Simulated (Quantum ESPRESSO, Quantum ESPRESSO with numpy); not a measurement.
# Rb2Te: band edges, effective masses and transport

How do electrons and holes move in Rb2Te? Find the band edges, their curvature and the transport coefficients against doping.

Method: DFT LDA, scalar-relativistic, plane waves, GBRV ultrasoft pseudopotentials, in Quantum ESPRESSO 7.5.

This is a report of a sequence of runs, with most program output left out.

**1. Set-up**

Symmetry: Fm-3m, No. 225, cubic system. The conventional cell has a = 8.562 Å, b = 8.562 Å, c = 8.562 Å, α = 90.00°, β = 90.00°, γ = 90.00°. Rb has 4 Te at 3.71 Å nearest. Nearest to Te lie 8 Rb at 3.71 Å. Farther neighbours and most contacts between anions are not listed.

**2. A first look on a coarse mesh**

A coarse mesh with broad smearing shows cheaply whether there is a gap and how far the cell is from rest. The later settings follow from it.

probe.in

```
 &control
    calculation='scf',
    prefix='x',
    outdir='./tmp',
    pseudo_dir='./pseudo',
    tprnfor=.true.,
    tstress=.true.,
    verbosity='high',
 /
 &system
    ibrav=0,
    nat=3,
    ntyp=2,
    ecutwfc=40.0,
    ecutrho=240.0,
    occupations='smearing',
    smearing='gaussian',
    degauss=0.01,
 /
 &electrons
    conv_thr=1.0d-07,
    mixing_beta=0.7,
    electron_maxstep=100,
 /
ATOMIC_SPECIES
 Rb     85.4678  Rb.upf
 Te    127.6000  Te.upf
CELL_PARAMETERS angstrom
     0.000000000    4.281104000    4.281104000
     4.281104000    0.000000000    4.281104000
     4.281104000    4.281104000    0.000000000
ATOMIC_POSITIONS crystal
 Rb     0.250000000   0.250000000   0.250000000
 Rb     0.750000000   0.750000000   0.750000000
 Te     0.000000000   0.000000000   0.000000000
K_POINTS automatic
 4 4 4 0 0 0
```

Run with:

```sh
OMP_NUM_THREADS=1 mpirun -n 4 pw.x -nk 4 -in probe.in > probe.out
```

Elapsed: 4.3 s, on 4 MPI ranks of Arm Neoverse V2, shared host; peak memory 0.15 GiB.

This step gave:

* free energy: -1813.4595 eV
* energy per atom: -604.4865 eV
* volume per atom: 52.31 Å³
* pressure: -1.27 GPa
* gap on the ground-state mesh: 1.648 eV

The cell starts stretched (-1.3 GPa), and the mesh shows a gap of 1.65 eV.

**3. Relaxation**

Band edges move by tens of meV for each per cent of volume, so cell and ions are relaxed before anything is read from the bands.

relax.in

```
 &control
    calculation='vc-relax',
    prefix='x',
    outdir='./tmp',
    pseudo_dir='./pseudo',
    tprnfor=.true.,
    tstress=.true.,
    forc_conv_thr=2.0d-05,
    etot_conv_thr=1.0d-07,
    nstep=40,
 /
 &system
    ibrav=0,
    nat=3,
    ntyp=2,
    ecutwfc=40.0,
    ecutrho=240.0,
    occupations='fixed',
    nbnd=14,
 /
 &electrons
    conv_thr=1.0d-11,
    mixing_beta=0.7,
    electron_maxstep=100,
 /
 &ions
 /
 &cell
    press_conv_thr=0.1,
 /
ATOMIC_SPECIES
 Rb     85.4678  Rb.upf
 Te    127.6000  Te.upf
CELL_PARAMETERS angstrom
     0.000000000    4.281104000    4.281104000
     4.281104000    0.000000000    4.281104000
     4.281104000    4.281104000    0.000000000
ATOMIC_POSITIONS crystal
 Rb     0.250000000   0.250000000   0.250000000
 Rb     0.750000000   0.750000000   0.750000000
 Te     0.000000000   0.000000000   0.000000000
K_POINTS automatic
 6 6 6 0 0 0
```

Run with:

```sh
OMP_NUM_THREADS=1 mpirun -n 4 pw.x -nk 4 -in relax.in > relax.out
```

The job ended after 57 s (4 MPI ranks; peak memory 0.16 GiB; 3.8 min of CPU time).

The steps of the relaxation:

```csv
step,energy less that of the first step (eV),largest force (eV/Å),volume (Å³)
1,0.0000,0.0000,156.93
2,-0.0079,0.0000,155.91
3,-0.0188,0.0000,154.39
4,-0.0335,0.0000,152.13
5,-0.0511,0.0000,148.79
6,-0.0668,0.0000,143.86
7,-0.0693,0.0000,140.65
8,-0.0693,0.0000,140.95
9,-0.0693,0.0000,140.94
10,-0.0692,0.0000,140.94
```

```csv
"conventional cell, symmetrised",before,after,change
a (Å),8.562,8.261,-3.5 %
b (Å),8.562,8.261,-3.5 %
c (Å),8.562,8.261,-3.5 %
volume (Å³/atom),52.31,46.98,-10.2 %
```

The relaxed structure:

```
Rb Te
1.0
     0.00000    4.13051    4.13051
     4.13051    0.00000    4.13051
     4.13051    4.13051    0.00000
Rb Te
2 1
Direct
  0.25000 0.25000 0.25000
  0.75000 0.75000 0.75000
  0.00000 0.00000 0.00000
```

Numbers from this step:

| Item | Value |
| --- | --- |
| free energy | -1813.5293 eV |
| energy per atom | -604.5098 eV |
| volume per atom | 46.98 Å³ |
| pressure | 0 GPa |
| gap on the ground-state mesh | 1.808 eV |

The cell shrank by 10.2 % in volume.

**4. Ground state**

The self-consistent density of the unstrained cell, on which its band runs build.

scf.in

```
 &control
    calculation='scf',
    prefix='x',
    outdir='./tmp',
    pseudo_dir='./pseudo',
    tprnfor=.true.,
    tstress=.true.,
 /
 &system
    ibrav=0,
    nat=3,
    ntyp=2,
    ecutwfc=40.0,
    ecutrho=240.0,
    occupations='fixed',
    nbnd=14,
 /
 &electrons
    conv_thr=1.0d-12,
    mixing_beta=0.7,
    electron_maxstep=100,
 /
ATOMIC_SPECIES
 Rb     85.4678  Rb.upf
 Te    127.6000  Te.upf
CELL_PARAMETERS angstrom
     0.000000000    4.130512711    4.130512711
     4.130512711    0.000000000    4.130512711
     4.130512711    4.130512711    0.000000000
ATOMIC_POSITIONS crystal
 Rb     0.250000000   0.250000000   0.250000000
 Rb     0.750000000   0.750000000   0.750000000
 Te     0.000000000   0.000000000   0.000000000
K_POINTS automatic
 6 6 6 0 0 0
```

Run with:

```sh
OMP_NUM_THREADS=1 mpirun -n 4 pw.x -nk 4 -in scf.in > scf.out
```

It took 7.6 s on 4 MPI ranks; peak memory 0.15 GiB.

At this level the gap is 1.81 eV on the k-mesh of the self-consistent run, which can miss the band edges.

**5. Bands over the whole zone**

A mesh of 12×12×12 points at fixed density shows where the extrema lie and feeds the interpolation.

nscf.in, as its differences from scf.in of step 4:

```diff
@@ -1,3 +1,4 @@
  &control
-    calculation='scf',
+  verbosity = 'high'
+    calculation='nscf',
     prefix='x',
@@ -5,6 +6,5 @@
     pseudo_dir='./pseudo',
-    tprnfor=.true.,
-    tstress=.true.,
  /
  &system
+  nbnd = 21
     ibrav=0,
@@ -15,5 +15,6 @@
     occupations='fixed',
-    nbnd=14,
  /
  &electrons
+  diago_full_acc = .true.
+  diago_thr_init = 1.0d-9
     conv_thr=1.0d-12,
@@ -34,2 +35,2 @@
 K_POINTS automatic
- 6 6 6 0 0 0
+ 12 12 12 0 0 0
```

Run with:

```sh
OMP_NUM_THREADS=1 mpirun -n 4 pw.x -nk 4 -in nscf.in > nscf.out
```

Run time: 19 s. Hardware: 4 MPI ranks; peak memory 0.1 GiB; 76 s of CPU time.

This step gave:

- gap on the band mesh: 1.808 eV

**6. Bands along a path**

Eigenvalues along a path through the zone show the dispersion between the points of the mesh.

A path through the symmetry points, for the eye.

bands.in, as its differences from nscf.in of step 5:

```diff
@@ -2,3 +2,3 @@
   verbosity = 'high'
-    calculation='nscf',
+    calculation='bands',
     prefix='x',
@@ -34,3 +34,12 @@
  Te     0.000000000   0.000000000   0.000000000
-K_POINTS automatic
- 12 12 12 0 0 0
+K_POINTS crystal
+ 50
+   0.000000000  0.000000000  0.000000000 1
+   0.062500000  0.000000000  0.062500000 1
+   0.125000000  0.000000000  0.125000000 1
+   0.187500000  0.000000000  0.187500000 1
+   0.250000000  0.000000000  0.250000000 1
+   0.312500000  0.000000000  0.312500000 1
+   0.375000000  0.000000000  0.375000000 1
+   0.437500000  0.000000000  0.437500000 1
+      [... 42 more points cut here ...]
```

Run with:

```sh
OMP_NUM_THREADS=1 mpirun -n 4 pw.x -nk 4 -in bands.in > bands.out
```

Wall time 13 s (4 MPI ranks); peak memory 0.1 GiB; 54 s of CPU time.

Electronic bands along the path, in eV, zero at the Fermi or highest occupied level of the dense run; v1 is the highest filled band, c1 the lowest empty one:

```csv
point,v3,v2,v1,c1,c2,c3,c4
Γ,-0.32,-0.32,-0.32,1.81,4.19,4.19,6.51
halfway,-0.76,-0.16,-0.16,3.14,3.89,4.61,5.05
X,-0.94,0.00,0.00,2.79,3.87,5.27,5.88
halfway,-0.88,-0.07,-0.01,2.84,3.96,5.31,5.61
U,-0.70,-0.25,-0.04,2.97,4.17,5.27,5.41
jump to K,-0.70,-0.25,-0.04,2.97,4.17,5.27,5.41
halfway,-0.63,-0.23,-0.21,3.21,4.21,4.36,5.50
Γ,-0.32,-0.32,-0.32,1.81,4.19,4.19,6.51
halfway,-0.60,-0.23,-0.23,2.86,4.34,4.34,5.36
L,-0.70,-0.13,-0.13,3.85,4.05,4.61,4.61
halfway,-0.59,-0.33,-0.08,3.32,4.29,4.85,4.89
W,-0.49,-0.49,-0.01,2.96,4.55,4.55,5.42
halfway,-0.81,-0.15,-0.01,2.87,4.06,5.16,5.66
X,-0.94,0.00,0.00,2.79,3.87,5.27,5.88
```

On this path the gap is indirect, 1.81 eV, with the valence top at X and the conduction bottom at Γ. The least direct gap is 2.13 eV.

**7. Effective masses**

Central differences along 13 directions give the curvature at each extremum. Two step lengths are used, which the caption names.

bands.in, as its differences from that of step 6:

```diff
@@ -35,11 +35,11 @@
 K_POINTS crystal
- 50
+ 159
    0.000000000  0.000000000  0.000000000 1
-   0.062500000  0.000000000  0.062500000 1
-   0.125000000  0.000000000  0.125000000 1
-   0.187500000  0.000000000  0.187500000 1
-   0.250000000  0.000000000  0.250000000 1
-   0.312500000  0.000000000  0.312500000 1
-   0.375000000  0.000000000  0.375000000 1
-   0.437500000  0.000000000  0.437500000 1
-      [... 42 more points cut here ...]
+   0.000000000  0.005259132  0.005259132 1
+   0.005259132  0.000000000  0.005259132 1
+   0.005259132  0.005259132  0.000000000 1
+   0.003718768  0.003718768  0.007437536 1
+  -0.003718768  0.003718768  0.000000000 1
+   0.003718768  0.007437536  0.003718768 1
+  -0.003718768  0.000000000  0.003718768 1
+      [... 151 more points cut here ...]
```

Elapsed: 37 s, on 4 MPI ranks; peak memory 0.1 GiB.

This step gave:

```yaml
gap: 1.808 eV
least_direct_gap_at_the_extrema: 2.128 eV
```

Principal masses from central differences at 0.008 and 0.03 1/Å; none where several bands meet, where no mass tensor could be fitted or where the gap at the point is too small for a parabola; 0.04 and 0.08 1/Å away from Γ, extrapolated to zero step, since the plane-wave count jumps with k. Band extrema:

```csv
band,point,k1,k2,k3,valleys in the zone,degeneracy,E - E_VBM (eV),direct gap there (eV),m1 (m_e),m2 (m_e),m3 (m_e),DOS mass of one valley (m_e),conductivity mass (m_e),non-parabolicity (1/eV)
conduction,Γ,0,0,0,1,1,1.808,2.128,0.277,0.277,0.277,0.277,0.277,-
conduction,X,0,-0.5,-0.5,3,1,2.792,2.792,0.621,1.54,1.54,1.14,1.03,-
valence,X,0,-0.5,-0.5,3,2,0,2.792,-,-,-,-,-,-
```

Cartesian directions of the cell. Directional masses, by row:

```csv
band,point,branch from the edge,offset from the edge (eV),m along 100 (m_e),m along 010 (m_e),m along 001 (m_e),m along 110 (m_e),m along 101 (m_e),m along 011 (m_e),m along 111 (m_e)
conduction,Γ,1,0,0.277,0.277,0.277,0.277,0.277,0.277,0.277
conduction,X,1,0,0.621,1.54,1.54,0.885,0.885,1.54,1.03
valence,X,1,0,2.93,22.8,22.8,5.19,5.19,7.64,4.97
valence,X,2,0,2.93,0.832,0.832,1.3,1.3,0.897,1.17
```

The band alignment (eV, zero at the valence-band maximum):

```csv
,energy (eV)
conduction Γ,1.81
conduction X,2.79
valence X,0.00
valence X,0.00
```

The refined gap is 1.808 eV, within a few meV of the value on the ground-state mesh. Spin–orbit coupling is left out, and with these heavy atoms it can move the edges and change the masses.

**8. Transport from the interpolated bands**

The bands are interpolated by star functions and summed on a fine mesh. With rigid bands and one relaxation time τ, the Seebeck coefficient is free of τ and the conductivities scale with it.

This step: DFT LDA, scalar-relativistic, plane waves, GBRV ultrasoft pseudopotentials (Quantum ESPRESSO with numpy post-processing).

Numbers from this step:

| Item | Value |
| --- | --- |
| hole density-of-states mass at 300 K | 16.9 m_e, all valleys |
| electron density-of-states mass at 300 K | 0.279 m_e, all valleys; rough where light |
| gap used | 1.808 eV |

Rigid bands, constant relaxation time; rows that the mesh does not resolve are left out; x, y and z agree. Transport, by row, the first 40 of 47 rows:

```csv
T (K),"doping (cm^-3, + holes)",mu - E_VBM (eV),S x (uV/K),sigma/tau x (1/(Ω m s)),kappa_e/tau x (W/(m K s)),S² sigma/tau x (W/(m K² s)),"R_H, B along z (cm³/C)",Lorenz number (1e-8 V²/K²),conductivity mass (m_e),minority/majority carriers,mean S with tau ~ 1/DOS (uV/K)
300,-1.00e21,2.774,-15.2,5.73e19,4.41e14,1.33e10,-0.00629,2.56,0.491,4.40e-47,45.8
300,-3.00e20,2.317,-20.5,2.30e19,1.67e14,9.68e9,-0.0208,2.42,0.367,6.90e-39,-9.8
300,-1.00e20,2.068,-40.5,8.74e18,6.21e13,1.43e10,-0.0625,2.37,0.322,3.20e-34,-21.1
300,-3.00e19,1.925,-85.3,2.81e18,1.85e13,2.04e10,-0.208,2.2,0.301,2.60e-31,-49.1
300,-1.00e19,1.857,-149.4,9.61e17,5.86e12,2.14e10,-0.625,2.03,0.293,1.10e-29,-111.3
300,-3.00e18,1.81,-239.8,2.93e17,1.68e12,1.68e10,-2.08,1.91,0.289,2.30e-28,-194.7
300,-1.00e18,1.777,-330.3,9.80e16,5.50e11,1.07e10,-6.24,1.87,0.288,2.50e-27,-282.4
300,-1.00e17,1.715,-526.7,9.82e15,5.45e10,2.73e9,-62.4,1.85,0.287,2.70e-25,-477.4
300,1.00e17,0.2525,1014,5.31e14,2.06e9,5.47e8,85.5,1.29,5.3,2.70e-25,1006
300,1.00e18,0.193,815.9,5.31e15,2.06e10,3.54e9,8.55,1.29,5.3,2.70e-27,808
300,3.00e18,0.1646,721.2,1.59e16,6.19e10,8.29e9,2.85,1.29,5.3,3.00e-28,713.4
300,1.00e19,0.1334,617.4,5.31e16,2.06e11,2.03e10,0.855,1.29,5.3,2.70e-29,609.6
300,3.00e19,0.1049,522.8,1.59e17,6.19e11,4.35e10,0.285,1.3,5.31,3.00e-30,515
300,1.00e20,0.0733,419,5.30e17,2.07e12,9.30e10,0.0857,1.3,5.32,2.70e-31,411.4
300,3.00e20,0.0436,324.4,1.58e18,6.27e12,1.66e11,0.0287,1.32,5.35,2.80e-32,317
300,1.00e21,0.008,220.8,5.17e18,2.15e13,2.52e11,0.0088,1.39,5.46,2.10e-33,214.4
600,-1.00e21,2.74,-32,5.60e19,9.00e14,5.73e10,-0.00644,2.68,0.504,3.70e-23,41.8
600,-3.00e20,2.312,-40.9,2.28e19,3.23e14,3.83e10,-0.0208,2.36,0.37,5.00e-19,-17.5
600,-1.00e20,2.059,-79,8.62e18,1.14e14,5.37e10,-0.0626,2.21,0.327,2.00e-16,-43.4
600,-3.00e19,1.906,-148.3,2.74e18,3.31e13,6.03e10,-0.208,2.01,0.308,1.30e-14,-100.3
600,-1.00e19,1.819,-229.7,9.33e17,1.07e13,4.92e10,-0.625,1.91,0.302,2.00e-13,-178.4
600,-3.00e18,1.746,-328.2,2.82e17,3.15e12,3.04e10,-2.08,1.86,0.3,2.80e-12,-275.2
600,-1.00e18,1.686,-421.3,9.43e16,1.05e12,1.67e10,-6.25,1.85,0.299,2.70e-11,-367.7
600,-1.00e17,1.566,-619,9.44e15,1.04e11,3.62e9,-62.5,1.84,0.299,2.80e-9,-565.1
600,1.00e17,0.5466,1069,4.49e14,3.07e9,5.13e8,96.6,1.14,6.27,2.80e-9,1074
600,1.00e18,0.4275,870.2,4.49e15,3.07e10,3.40e9,9.66,1.14,6.27,2.80e-11,875.9
600,3.00e18,0.3707,775.6,1.35e16,9.21e10,8.11e9,3.22,1.14,6.27,3.10e-12,781.2
600,1.00e19,0.3084,671.8,4.49e16,3.07e11,2.03e10,0.967,1.14,6.27,2.80e-13,677.5
600,3.00e19,0.2515,577.1,1.35e17,9.21e11,4.49e10,0.322,1.14,6.28,3.10e-14,582.8
600,1.00e20,0.1888,473.4,4.48e17,3.07e12,1.00e11,0.0968,1.14,6.29,2.70e-15,479.2
600,3.00e20,0.1308,378.7,1.34e18,9.25e12,1.92e11,0.0324,1.15,6.31,3.00e-16,384.8
600,1.00e21,0.0643,274.8,4.40e18,3.11e13,3.32e11,0.0098,1.18,6.41,2.50e-17,282.1
900,-3.00e20,2.301,-61.7,2.25e19,4.66e14,8.55e10,-0.0209,2.3,0.376,2.60e-12,-26.5
900,-1.00e20,2.043,-112.5,8.43e18,1.58e14,1.07e11,-0.0627,2.09,0.334,2.20e-10,-67.2
900,-3.00e19,1.874,-193.7,2.66e18,4.62e13,1.00e11,-0.209,1.93,0.317,6.50e-9,-139.9
900,-1.00e19,1.764,-280.7,9.03e17,1.51e13,7.11e10,-0.627,1.86,0.312,8.00e-8,-224.3
900,-3.00e18,1.662,-381.5,2.72e17,4.50e12,3.97e10,-2.09,1.84,0.31,9.90e-7,-324.1
900,-1.00e18,1.575,-475.3,9.10e16,1.50e12,2.06e10,-6.27,1.83,0.31,9.20e-6,-417.7
900,-1.00e17,1.395,-673.2,9.12e15,1.52e11,4.13e9,-62.6,1.85,0.309,9.30e-4,-615.5
900,1.00e17,0.8537,1043,4.04e14,4.53e10,4.39e8,61.4,12.5,6.98,9.30e-4,-
```

Mean of the diagonal. Seebeck coefficient against p-type doping:

```csv
p-type doping (cm^-3),300 K (μV/K),600 K (μV/K),900 K (μV/K)
1.0e17,1014,1069,1043
1.0e18,816,870,894
3.0e18,721,776,800
1.0e19,617,672,696
3.0e19,523,577,602
1.0e20,419,473,498
3.0e20,324,379,403
1.0e21,221,275,299
```

The density of states has structure finer than the step of the table below, so its rows give means over 0.2 eV, whole bins alone (the curve runs from -1.5 to 3.3 eV). Peaks (eV: height): -0.66: 12.0, -0.22: 18.3.

The density of states by energy, zero at the valence-band maximum; means over each step:

energy (eV), density of states (states/eV/cell) and a bar:
```
     -1.2        0.0 
     -1.0        0.2 
     -0.8        2.8 #######
     -0.6        6.8 #################
     -0.4        2.6 ######
     -0.2       12.1 ##############################
      0.0        5.6 ##############
      0.2        0.0 
      0.4        0.0 
      0.6        0.0 
      0.8        0.0 
      1.0        0.0 
      1.2        0.0 
      1.4        0.0 
      1.6        0.0 
      1.8        0.0 
      2.0        0.1 
      2.2        0.1 
      2.4        0.2 
      2.6        0.2 #
      2.8        0.7 ##
      3.0        2.5 ######
      3.2        2.8 #######
```

Settings: bands on 12×12×12 points, 491 star functions (5 a point), sums on 77×77×77; no shift of the gap.

The thermal density-of-states mass of electrons, 0.28 mₑ, agrees with 0.28 mₑ from the curvature and the valley count.

**9. Results**

| Property | Result |
| --- | --- |
| gap | 1.808 eV, indirect |
| valence-band maximum | X |
| conduction-band minimum | Γ |
| electron masses (mₑ) | 0.277, 0.277, 0.277 |
| hole valleys | 3 |
| hole masses along [100], from the top branch down (mₑ) | 2.93, 2.93 |
| hole masses along [111], from the top branch down (mₑ) | 4.97, 1.17 |
| Seebeck coefficient at 300 K, n-type 1e19 cm⁻³ (x, y, z) | -149, -149, -149 µV/K |
| Seebeck coefficient at 300 K, p-type 1e19 cm⁻³ (x, y, z) | 617, 617, 617 µV/K |

What this shows: Rb2Te has an indirect gap of 1.81 eV at this level, from X to Γ, with conductivity masses of 0.28 mₑ (from the curvature) for electrons and 5.3 mₑ (thermal average) for holes. The conduction valley is nearly isotropic. The valence top is 2-fold degenerate, so holes have several branches whose masses depend on direction. At 1e20 cm⁻³ and 300 K the power factor over τ is larger for holes, by a factor of 6.5; equal relaxation times are assumed, which favours heavy bands. Between 1e17 and 1e18 cm⁻³ the Seebeck coefficient of holes falls by 198 µV/K, the (k/e) ln 10 = 198 µV/K a decade of a non-degenerate gas. At 300 K and 1e18 cm⁻³ the holes give a Lorenz number of 1.29e-8 V²/K², against 1.86e-8 for one parabolic band: bands that are flat along one direction or narrow against kT pull it down (1.49e-8 in two dimensions). Holes this heavy tend to trap themselves as small polarons, for which band transport fails. Semilocal functionals usually give gaps that are too small, and light masses that are too light along with them. Spin–orbit coupling is left out, which can shift and split bands of the heavier elements.

[Launcher and loader lines and one remark on files are left out of these logs.]

[Logs are printed without paths, hosts, clocks, repeated set-up lines and the standing remarks that a program may print on its own settings, such as how far it seeks lower states.]

[Hosts, paths, dates, database ids (printed as entryN), source tags and the programs' standing remarks are cut or masked in the printed files.]
